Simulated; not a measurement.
## The substitutional impurity Be_Li in LiF (Fm-3m) at charge 0

Wanted: the geometry of Be_Li at charge 0 in LiF (Fm-3m), and the states that it brings. We take a cell of 54 host atoms with 1 Li taken out and 1 Be put in.

Method: plane-wave PAW DFT, PBEsol; relaxation and single points of a defect supercell.

### Step 1. The structure

The cell holds 54 atoms: 26 Li, 27 F and 1 Be. Its edges and angles: a = 8.499 Å, b = 8.499 Å, c = 8.499 Å, α = 60.0°, β = 60.0°, γ = 60.0°. It derives from LiF (space group Fm-3m). Nearest the centre at fractional (0.667, 0.667, 0.333): Be51 at 0.00 Å, F28 at 2.00 Å, F34 at 2.00 Å, F32 at 2.00 Å, F44 at 2.00 Å, F46 at 2.00 Å, F50 at 2.00 Å, Li13 at 2.83 Å.

The host's dielectric constants go in as inputs: 2.09 for the electrons alone, 9.46 with the ions, from a response run on this crystal (DFPT, PBEsol) at that run's own cell.

The cell's shortest repeat is 8.5 Å.

The total moment is held at 1 μB.

### Step 2. Geometry, PBEsol

Random displacements of about 0.05 Å break the site symmetry at the start, so that the relaxation can reach a distorted minimum if there is one. Forces are taken at one point at (¼, ¼, ¼). The electron count is odd, so at least one spin is unpaired; this run locks the moment at 1 μB.

The input, q0_M1.relax/input.yaml:

```yaml
crystal:
  lattice:
    - [0.0, 6.00988155, 6.00988155]
    - [6.00988155, 0.0, 6.00988155]
    - [6.00988155, 6.00988155, 0.0]
  atoms:
    - { symbol: Li, position: [0.0, 0.0, 0.0] }
    - { symbol: F, position: [0.16666667, 0.16666667, 0.16666667] }
    - { symbol: Li, position: [0.0, 0.0, 0.33333333] }
    - { symbol: F, position: [0.16666667, 0.16666667, 0.5] }
    - { symbol: Li, position: [0.0, 0.0, 0.66666667] }
    - { symbol: F, position: [0.16666667, 0.16666667, 0.83333333] }
    - { symbol: Li, position: [0.0, 0.33333333, 0.0] }
    - { symbol: F, position: [0.16666667, 0.5, 0.16666667] }
    - { symbol: Li, position: [0.0, 0.33333333, 0.33333333] }
    - { symbol: F, position: [0.16666667, 0.5, 0.5] }
    - { symbol: Li, position: [0.0, 0.33333333, 0.66666667] }
    - { symbol: F, position: [0.16666667, 0.5, 0.83333333] }
    - { symbol: Li, position: [0.0, 0.66666667, 0.0] }
    - { symbol: F, position: [0.16666667, 0.83333333, 0.16666667] }
    - { symbol: Li, position: [0.0, 0.66666667, 0.33333333] }
    - { symbol: F, position: [0.16666667, 0.83333333, 0.5] }
    - { symbol: Li, position: [0.0, 0.66666667, 0.66666667] }
    - { symbol: F, position: [0.16666667, 0.83333333, 0.83333333] }
    - { symbol: Li, position: [0.33333333, 0.0, 0.0] }
    - { symbol: F, position: [0.5, 0.16666667, 0.16666667] }
    - { symbol: Li, position: [0.33333333, 0.0, 0.33333333] }
    - { symbol: F, position: [0.5, 0.16666667, 0.5] }
    - { symbol: Li, position: [0.33333333, 0.0, 0.66666667] }
    - { symbol: F, position: [0.5, 0.16666667, 0.83333333] }
    - { symbol: Li, position: [0.33333333, 0.33333333, 0.0] }
    - { symbol: F, position: [0.5, 0.5, 0.16666667] }
    - { symbol: Li, position: [0.33333333, 0.33333333, 0.33333333] }
    - { symbol: F, position: [0.5, 0.5, 0.5] }
    - { symbol: Li, position: [0.33333333, 0.33333333, 0.66666667] }
    - { symbol: F, position: [0.5, 0.5, 0.83333333] }
    - { symbol: Li, position: [0.33333333, 0.66666667, 0.0] }
    - { symbol: F, position: [0.5, 0.83333333, 0.16666667] }
    - { symbol: Li, position: [0.33333333, 0.66666667, 0.33333333] }
    - { symbol: F, position: [0.5, 0.83333333, 0.5] }
    - { symbol: Li, position: [0.33333333, 0.66666667, 0.66666667] }
    - { symbol: F, position: [0.5, 0.83333333, 0.83333333] }
    - { symbol: Li, position: [0.66666667, 0.0, 0.0] }
    - { symbol: F, position: [0.83333333, 0.16666667, 0.16666667] }
    - { symbol: Li, position: [0.66666667, 0.0, 0.33333333] }
    - { symbol: F, position: [0.83333333, 0.16666667, 0.5] }
    - { symbol: Li, position: [0.66666667, 0.0, 0.66666667] }
    - { symbol: F, position: [0.83333333, 0.16666667, 0.83333333] }
    - { symbol: Li, position: [0.66666667, 0.33333333, 0.0] }
    - { symbol: F, position: [0.83333333, 0.5, 0.16666667] }
    - { symbol: Li, position: [0.66666667, 0.33333333, 0.33333333] }
    - { symbol: F, position: [0.83333333, 0.5, 0.5] }
    - { symbol: Li, position: [0.66666667, 0.33333333, 0.66666667] }
    - { symbol: F, position: [0.83333333, 0.5, 0.83333333] }
    - { symbol: Li, position: [0.66666667, 0.66666667, 0.0] }
    - { symbol: F, position: [0.83333333, 0.83333333, 0.16666667] }
    - { symbol: Be, position: [0.66666667, 0.66666667, 0.33333333] }
    - { symbol: F, position: [0.83333333, 0.83333333, 0.5] }
    - { symbol: Li, position: [0.66666667, 0.66666667, 0.66666667] }
    - { symbol: F, position: [0.83333333, 0.83333333, 0.83333333] }
  host:
    repeats: [3, 3, 3]
    atoms:
      - { symbol: Li, position: [0.0, 0.0, 0.0] }
      - { symbol: F, position: [0.5, 0.5, 0.5] }
basis:
  ecutwfc: 420
  xc_grid: 2
hamiltonian:
  xc: pbesol
  pseudopotentials: { kind: paw, paw: { folder: soft_1 }, xc_functional: pbe }
kpoints:
  mp_grid: { grid: [1, 1, 1], shift: [0.25, 0.25, 0.25] }
magnetization:
  spin_polarized: true
  initial_magnetization: 1
  spin_locking: { lock_magnetization: hard }
scf:
  occupations: { method: fixed }
  max_iter: 100
output:
  forces: true
  charged_corrections:
    epsilon: 2.09
    static_epsilon: 9.46
    defect_position: [0.666667, 0.666667, 0.333333]
relax:
  f_tol: 0.02
  max_steps: 80
  random_displacement: { amplitude: 0.05, seed: 860 }
checkpoint:
  write: "../q0_M1.relax.run"
  compress: false
  write_wavefunctions: true
  write_every: 100000
```

Launch:

```
$ dft run input.yaml --threads 4 --pin off --max-ram 7536MiB --backend cpu --events-out ev --progress --plain --runs-dir out
```

Numbers of over 12 decimals in the logs are rounded to 6 here.

Output:

```text
[... repeated set-up lines and file paths are left out, and long positions are rounded to six places ...]
Engine: dft, aarch64-unknown-linux-gnu
Pseudopotentials: kind: paw
Pseudopotential: Li, paw, valence charge 3, recommended cutoff 420 eV (normal), soft_1/Li.paw
Pseudopotential: F, paw, valence charge 7, recommended cutoff 420 eV (normal), soft_1/F.paw
Pseudopotential: Be, paw, valence charge 2, recommended cutoff 420 eV (normal), soft_1/Be.paw
Functional definition: PBEsol
  exchange = pbesol_x
  correlation = pbesol_c
Crystal: 54 atoms, lattice volume = 434.138 Å³
Basis set: ecut = 420 eV, 8441 PW (Γ), exchange–correlation on 120×120×120 points (8 copies of the dense FFT grid, shifted against one another)
Bands: 189, of which v1, the nominal top of the filled ones, is band 135 counted from 1 (134 counted from 0)
Symmetry: 1 space group operations
k-points: 1
Non-local potential: Li, projectors of the file, l = 0: 3, l = 1: 2, l = 2: 1
Non-local potential: F, projectors of the file, l = 0: 2, l = 1: 2, l = 2: 1
Non-local potential: Be, projectors of the file, l = 0: 2, l = 1: 2, l = 2: 1
PAW form: soft (Blöchl's): semilocal exchange-correlation on the pseudo side does not see the compensation charge
PAW frozen core: F, regenerated for the run's functional, and the local potential with it (the file was generated under x = pbe(κ = 0.804, μ = 0.219515), c = pbe(β = 0.066725))
PAW frozen core: Be, regenerated for the run's functional, and the local potential with it (the file was generated under x = pbe(κ = 0.804, μ = 0.219515), c = pbe(β = 0.066725))
PAW one-centre angular grid: Li, 110 points (default); XC on 64 Gauss nodes
PAW one-centre angular grid: F, 110 points (default); XC on 64 Gauss nodes
PAW one-centre angular grid: Be, 110 points (default); XC on 64 Gauss nodes
Initial density: superposition of atomic densities (chi_scale 0.1, normalization cell, long waves kept (reshape's long-wave potential 0.10 eV rms))
Starting moments: Σ|m| = 1 μB on 54 of 54 sites
Initial wavefunctions: pseudopotential atomic-orbital guess
Functional: x = pbesol(κ = 0.804, μ = 0.123457), c = pbesol(β = 0.046)
SCF iter   1: F=—  HF=-27057.146318 eV  |F-HF|=—  |Δ(HF+E_count)|=         —  Δρ=3.33e-2 (↑3.01e-2 ↓3.33e-2)  dr2=1.27e1  dr2_m=2.39e-2  M=1.000 μB ∫|m|=1.001 μB  β_m=0.30  ethr=3.10e-3  ⟨swp⟩=5.0  Hψ=1195  notcnv=0  defer=92
preconditioner: auto → Resta (q_TF=auto, 2.519 Å⁻¹)  ε∞=3.3  [insulator: Δε(μ)=1.049 eV  Ē_g=15.055 eV  n_scr=112 (ndim 8)  ℏωp=22.8 eV  f_vac=0.000  ε∞_Penn≈3.3]
spin=Collinear: Resta preconditioning applied to the charge; magnetization (m = ρ↑ − ρ↓) channel mixes plain (no charge-response kernel on spin).
SCF iter   2: F=—  HF=-27056.984384 eV  |F-HF|=—  |Δ(HF+E_count)|=   1.62e-1  Δρ=2.29e-2 (↑2.00e-2 ↓2.29e-2)  dr2=5.41e0  dr2_m=2.62e-2  M=1.000 μB ∫|m|=1.006 μB  β_m=0.56  ethr=3.10e-3  ⟨swp⟩=2.0  Hψ=401  notcnv=0  defer=102
SCF iter   3: F=—  HF=-27058.108282 eV  |F-HF|=—  |Δ(HF+E_count)|=    1.12e0  Δρ=6.73e-3 (↑6.23e-3 ↓6.73e-3)  dr2=4.72e-1  dr2_m=1.01e-2  M=1.000 μB ∫|m|=1.030 μB  β_m=0.61  ethr=2.01e-3  ⟨swp⟩=3.0  Hψ=471  notcnv=0  defer=100
SCF iter   4: F=—  HF=-27058.186657 eV  |F-HF|=—  |Δ(HF+E_count)|=   7.84e-2  Δρ=1.64e-3 (↑1.64e-3 ↓1.30e-3)  dr2=3.19e-2  dr2_m=1.04e-3  M=1.000 μB ∫|m|=1.041 μB  β_m=0.73  ethr=1.75e-4  ⟨swp⟩=2.5  Hψ=565  notcnv=0  defer=105
SCF iter   5: F=—  HF=-27058.203839 eV  |F-HF|=—  |Δ(HF+E_count)|=   1.72e-2  Δρ=6.50e-4 (↑6.50e-4 ↓5.81e-4)  dr2=4.28e-3  dr2_m=3.66e-5  M=1.000 μB ∫|m|=1.039 μB  β_m=0.70  ethr=1.19e-5  ⟨swp⟩=3.5  Hψ=505  notcnv=0  defer=105
SCF iter   6: F=—  HF=-27058.205029 eV  |F-HF|=—  |Δ(HF+E_count)|=   1.19e-3  Δρ=1.99e-4 (↑1.62e-4 ↓1.99e-4)  dr2=3.35e-4  dr2_m=9.18e-6  M=1.000 μB ∫|m|=1.039 μB  β_m=0.73  ethr=1.59e-6  ⟨swp⟩=2.0  Hψ=593  notcnv=0  defer=105
SCF iter   7: F=—  HF=-27058.205196 eV  |F-HF|=—  |Δ(HF+E_count)|=   1.68e-4  Δρ=4.45e-5 (↑4.45e-5 ↓3.59e-5)  dr2=1.34e-5  dr2_m=1.88e-6  M=1.000 μB ∫|m|=1.039 μB  β_m=0.87  ethr=1.24e-7  ⟨swp⟩=2.5  Hψ=494  notcnv=0  defer=105
SCF iter   8: F=—  HF=-27058.205214 eV  |F-HF|=—  |Δ(HF+E_count)|=   1.75e-5  Δρ=1.75e-5 (↑1.75e-5 ↓1.62e-5)  dr2=2.73e-6  dr2_m=3.84e-8  M=1.000 μB ∫|m|=1.039 μB  β_m=0.76  ethr=3.72e-9  ⟨swp⟩=3.5  Hψ=846  notcnv=0
SCF iter   9: F=-27058.205213 eV  HF=-27058.205213 eV  |F-HF|=5.32e-8  |Δ(HF+E_count)|=   3.86e-7  Δρ=4.42e-6 (↑4.18e-6 ↓4.42e-6)  dr2=2.07e-7  dr2_m=1.06e-8  M=1.000 μB ∫|m|=1.039 μB  ethr=1.01e-9  ⟨swp⟩=3.0  Hψ=776  notcnv=0
SCF 1 converged in 9 iterations: F = -27058.205213 eV  dr2 = 2.07e-7
  greatest PAW one-centre occupation: 1.000 electrons in one spin orbital (limit 2), on the Li atom at site 12 (counted from 0), in its partial waves of l = 0
relax step   1: F+E_penalty+E_count = -27058.20521337 eV  Δ(F+E_penalty+E_count) = +0.000e0 eV  max|allowed force component| = 3.436e-1 eV/Å  Δτ_max = 0.0000 Å  (9 SCF iters, dr2 threshold 1.00e-5 eV, accepted)
[... the SCF cycles and remarks between the steps are left out from here to the last step ...]
relax step   2: F+E_penalty+E_count = -27058.37508238 eV  Δ(F+E_penalty+E_count) = -1.699e-1 eV  max|allowed force component| = 2.381e-1 eV/Å  Δτ_max = 0.0410 Å  (6 SCF iters, dr2 threshold 7.38e-6 eV, accepted)
relax step   3: F+E_penalty+E_count = -27058.49797716 eV  Δ(F+E_penalty+E_count) = -1.229e-1 eV  max|allowed force component| = 2.666e-1 eV/Å  Δτ_max = 0.0426 Å  (8 SCF iters, dr2 threshold 3.54e-6 eV, accepted)
relax step   4: F+E_penalty+E_count = -27058.53908711 eV  Δ(F+E_penalty+E_count) = -4.111e-2 eV  max|allowed force component| = 4.438e-1 eV/Å  Δτ_max = 0.0234 Å  (6 SCF iters, dr2 threshold 3.41e-5 eV, accepted)
relax step   5: F+E_penalty+E_count = -27058.72160675 eV  Δ(F+E_penalty+E_count) = -1.825e-1 eV  max|allowed force component| = 6.529e-1 eV/Å  Δτ_max = 0.1579 Å  (7 SCF iters, dr2 threshold 1.00e-4 eV, accepted)
relax step   6: F+E_penalty+E_count = -27058.91182896 eV  Δ(F+E_penalty+E_count) = -1.902e-1 eV  max|allowed force component| = 5.212e-1 eV/Å  Δτ_max = 0.0636 Å  (5 SCF iters, dr2 threshold 1.00e-4 eV, accepted)
relax step   7: F+E_penalty+E_count = -27059.31776164 eV  Δ(F+E_penalty+E_count) = -4.059e-1 eV  max|allowed force component| = 4.803e-1 eV/Å  Δτ_max = 0.2000 Å  (6 SCF iters, dr2 threshold 1.00e-4 eV, accepted)
relax step   8: F+E_penalty+E_count = -27059.43788487 eV  Δ(F+E_penalty+E_count) = -1.201e-1 eV  max|allowed force component| = 3.077e-1 eV/Å  Δτ_max = 0.2000 Å  (6 SCF iters, dr2 threshold 1.00e-4 eV, accepted)
relax step   9: F+E_penalty+E_count = -27059.45636894 eV  Δ(F+E_penalty+E_count) = -1.848e-2 eV  max|allowed force component| = 2.228e-1 eV/Å  Δτ_max = 0.0597 Å  (5 SCF iters, dr2 threshold 3.88e-5 eV, accepted)
relax step  10: F+E_penalty+E_count = -27059.46982141 eV  Δ(F+E_penalty+E_count) = -1.345e-2 eV  max|allowed force component| = 3.315e-2 eV/Å  Δτ_max = 0.0237 Å  (5 SCF iters, dr2 threshold 2.04e-5 eV, accepted)
SCF iter   1: F=—  HF=-27059.469401 eV  |F-HF|=—  |Δ(HF+E_count)|=         —  Δρ=1.76e-4 (↑1.71e-4 ↓1.76e-4)  dr2=1.95e-4  dr2_m=7.90e-6  M=1.000 μB ∫|m|=1.022 μB  β_m=0.30  ethr=6.28e-7  ⟨swp⟩=4.5  Hψ=713  notcnv=0  defer=105
SCF iter   2: F=—  HF=-27059.469426 eV  |F-HF|=—  |Δ(HF+E_count)|=   2.56e-5  Δρ=1.25e-4 (↑1.21e-4 ↓1.25e-4)  dr2=1.06e-4  dr2_m=4.00e-6  M=1.000 μB ∫|m|=1.022 μB  β_m=0.65  ethr=7.26e-8  ⟨swp⟩=1.0  Hψ=394  notcnv=0  defer=97
SCF iter   3: F=—  HF=-27059.469463 eV  |F-HF|=—  |Δ(HF+E_count)|=   3.66e-5  Δρ=1.82e-5 (↑1.64e-5 ↓1.82e-5)  dr2=4.20e-6  dr2_m=2.54e-8  M=1.000 μB ∫|m|=1.021 μB  β_m=0.62  ethr=3.95e-8  ⟨swp⟩=2.0  Hψ=554  notcnv=0  defer=92
SCF iter   4: F=—  HF=-27059.470033 eV  |F-HF|=—  |Δ(HF+E_count)|=   5.71e-4  Δρ=7.60e-6 (↑7.42e-6 ↓7.60e-6)  dr2=4.95e-7  dr2_m=2.55e-8  M=1.000 μB ∫|m|=1.021 μB  β_m=0.79  ethr=1.56e-9  ⟨swp⟩=2.0  Hψ=503  notcnv=0  defer=92
iter 5 did not close the SCF: its close was put off for a magnetic moment that had not settled (scf_convergence_deferred on its scf_iter line)
SCF iter   5: F=-27059.470034 eV  HF=-27059.470034 eV  |F-HF|=7.90e-9  |Δ(HF+E_count)|=   2.78e-7  Δρ=1.41e-6 (↑1.41e-6 ↓1.34e-6)  dr2=2.50e-8  dr2_m=1.24e-9  M=1.000 μB ∫|m|=1.021 μB  β_m=0.90  ethr=3.72e-11  ⟨swp⟩=3.5  Hψ=925  notcnv=0
SCF iter   6: F=-27059.470034 eV  HF=-27059.470034 eV  |F-HF|=5.62e-9  |Δ(HF+E_count)|=   1.60e-8  Δρ=8.90e-7 (↑8.74e-7 ↓8.90e-7)  dr2=7.86e-9  dr2_m=3.40e-11  M=1.000 μB ∫|m|=1.021 μB  ethr=9.30e-12  ⟨swp⟩=1.0  Hψ=940  notcnv=0
SCF 11 converged in 6 iterations: F = -27059.470034 eV  dr2 = 7.86e-9
relax step  11: F+E_penalty+E_count = -27059.47003376 eV  Δ(F+E_penalty+E_count) = -2.124e-4 eV  max|allowed force component| = 4.240e-3 eV/Å  Δτ_max = 0.0039 Å  (6 SCF iters, accepted)
NSCF: frozen V_eff on 1 k-points
the band table was solved once a step of the walk had ended and its energy, with any forces and stress, was formed, with the checks that follow a solve (1830 applications of the Hamiltonian). They found nothing against the state; [...]
SCF converged after 6 iterations
Stability checked in part: among states of this total moment the steps that led to this state did not find it unstable. No probe was made; neither looks for a lower state of another moment (fixed_total_moment; see scf.lower_state_search)
Magnetization: 1.0000 μB (135.0000 up, 134.0000 down)
Absolute magnetization: 1.0223 μB (∫|ρ↑−ρ↓|, with the PAW one-centre terms)
Spin contamination: 0.0015 ħ² per cell (⟨S²⟩ above its minimum at these occupations)
Per-site moments (μB) at R_I (Å): [(0.000857013, 0.811396), (-1.3965808630320916e-5, 0.825699), (0.000297837, 0.823739), [... 51 left out ...]
Free energy (F): -27059.470034 eV
Harris-Foulkes:  -27059.470034 eV  (|F-HF|=5.62e-9)
Internal energy: -27059.470034 eV  (E = F + TS)
E sigma→0 (E₀):  -27059.470034 eV
Fermi energy:    8.174461 (↑ 8.174461, ↓ 1.227210) eV
--- Per-component energies (eV) ---
  E_band       = -3061.219073
  E_kinetic    = 5833.635727
  E_local      = -17584.774642  (includes V_loc(G=0)·N_el)
  E_nonlocal   = 1865.149528
  E_hartree    = 6114.028189
  E_xc         = -2329.130295
  E_vxc        = -3003.597898  (∫ρ·V_xc dr)
  E_paw        = -5999.757928  (= ΣΔE_a)
  E_vpaw       = -2399.712347  (= ΣTr[D̂ρ^β])
  E_aug_tail   = 0.026163  (compensation charges beyond the density's cutoff)
  E_ewald      = -14959.802260
  E_core_change = 1.155483  (= ΣΔE_core)
  E_smearing   = -0.000000  (= −TS)
  E_closure    = 0.000000  (closes the sum)
  Σ components = -27059.470034   (vs F -27059.470034, Δ=0.00e0)
--- Forces (eV/Å), atoms counted from 1 ---
  atom   1  Li     0.00006501    -0.00016539    -0.00053571
  atom   2  F     -0.00003045    -0.00002183     0.00051120
  [... 25 atoms left out ...]
  atom  28  F     -0.00119678    -0.00052367     0.00164488
  [... 3 atoms left out ...]
  atom  32  F      0.00088939     0.00104906    -0.00414912
  [... 1 atom left out ...]
  atom  34  F     -0.00001584     0.00071189    -0.00032227
  atom  35  Li    -0.00039215    -0.00039265     0.00043638
  [... 8 atoms left out ...]
  atom  44  F      0.00159315     0.00423953    -0.00398451
  [... 1 atom left out ...]
  atom  46  F     -0.00042771    -0.00204590     0.00045498
  atom  47  Li     0.00043869    -0.00054230     0.00061127
  [... 2 atoms left out ...]
  atom  50  F      0.00088847     0.00410427    -0.00047946
  atom  51  Be    -0.00093675    -0.00370110     0.00377161
  [... 1 atom left out ...]
  atom  53  Li    -0.00052145    -0.00065250     0.00047119
  [... 1 atom left out ...]
  max |Σ_I F_I| component: 8.31e-6 eV/Å
--- Band table (eV) ---
  k-point 0 ↑: bands = ["-39.2770", "-39.2578", "-39.2574", "-39.1468", [... 181 left out ...] "18.3435", "18.4598", "18.7445", "18.7918"]
  k-point 0 ↓: bands = ["-39.2752", "-39.2559", "-39.2555", "-39.1436", [... 181 left out ...] "18.4205", "18.5023", "18.8271", "18.8722"]
--- Relaxed structure (11 steps of the walk, 11 accepted, 0 SCFs on fresh bases) ---
  F+E_penalty+E_count = -27059.47003376 eV   max|allowed force component| = 4.240e-3 eV/Å
  atoms:
    - { symbol: Li, position: [0.000149, -0.000133, 0.002833] }
    - { symbol: F, position: [0.165425, 0.165211, 0.170736] }
    [... 25 atoms left out ...]
    - { symbol: F, position: [0.477252, 0.477082, 0.520189] }
    [... 3 atoms left out ...]
    - { symbol: F, position: [0.525742, 0.823881, 0.159151] }
    [... 1 atom left out ...]
    - { symbol: F, position: [0.477128, 0.858116, 0.520339] }
    - { symbol: Li, position: [0.350714, 0.666283, 0.649231] }
    [... 8 atoms left out ...]
    - { symbol: F, position: [0.824140, 0.525642, 0.158803] }
    [... 1 atom left out ...]
    - { symbol: F, position: [0.858445, 0.476753, 0.520573] }
    - { symbol: Li, position: [0.666545, 0.350515, 0.649176] }
    [... 2 atoms left out ...]
    - { symbol: F, position: [0.824188, 0.824078, 0.158449] }
    - { symbol: Be, position: [0.691417, 0.691026, 0.259202] }
    [... 1 atom left out ...]
    - { symbol: Li, position: [0.666452, 0.666167, 0.648281] }
    [... 1 atom left out ...]
```

Elapsed: 72 s, on 4 threads of Arm Neoverse V1, shared host; peak memory 1.2 GiB.

The steps of the relaxation:

```tsv
step	energy less that of the first step (eV)	largest force component (eV/Å)
1	0.0000	0.3436
2	-0.1699	0.2381
3	-0.2928	0.2666
4	-0.3339	0.4438
5	-0.5164	0.6529
6	-0.7066	0.5212
7	-1.1125	0.4803
8	-1.2327	0.3077
9	-1.2512	0.2228
10	-1.2646	0.0332
11	-1.2648	0.0042
```

The atoms that moved most (Å, from the sites as typed, ahead of the random displacement, the mean shift of all atoms taken out):

```tsv
atom	dx	dy	dz	length
Be51	-0.300	-0.299	0.300	0.519
F46	-0.016	0.273	0.016	0.274
F34	0.271	-0.017	0.017	0.272
F28	-0.017	-0.017	-0.269	0.270
F50	-0.105	-0.106	-0.105	0.183
F44	0.106	-0.104	0.104	0.182
F32	-0.102	0.108	0.103	0.181
Li49	-0.121	-0.121	0.002	0.171
```

The largest force component ends at 0.0042 eV/Å, within the tolerance of 0.02 eV/Å. The energy fell by 1.26 eV, counted from the randomly displaced start.

Neighbours of Be51 at the end:

```tsv
atom	distance (Å)
F50	1.621
F44	1.621
F32	1.621
Li13	2.596
Li37	2.596
Li49	2.598
F28	2.604
F34	2.604
F46	2.606
```

(Continued in part 2 of 2.)

[Logs are printed without paths, hosts, clocks, repeated set-up lines and the standing remarks that a program may print on its own settings, such as how far it seeks lower states.]

[Hosts, paths, dates, database ids (printed as entryN), source tags and the programs' standing remarks are cut or masked in the printed files.]

[A defect's name tells the site on which it was built; relaxed atoms can leave that site.]

[For some hosts the program warned that the k-mesh of the response run may be too coarse for force constants and the static dielectric constant; such warnings are not shown here.]
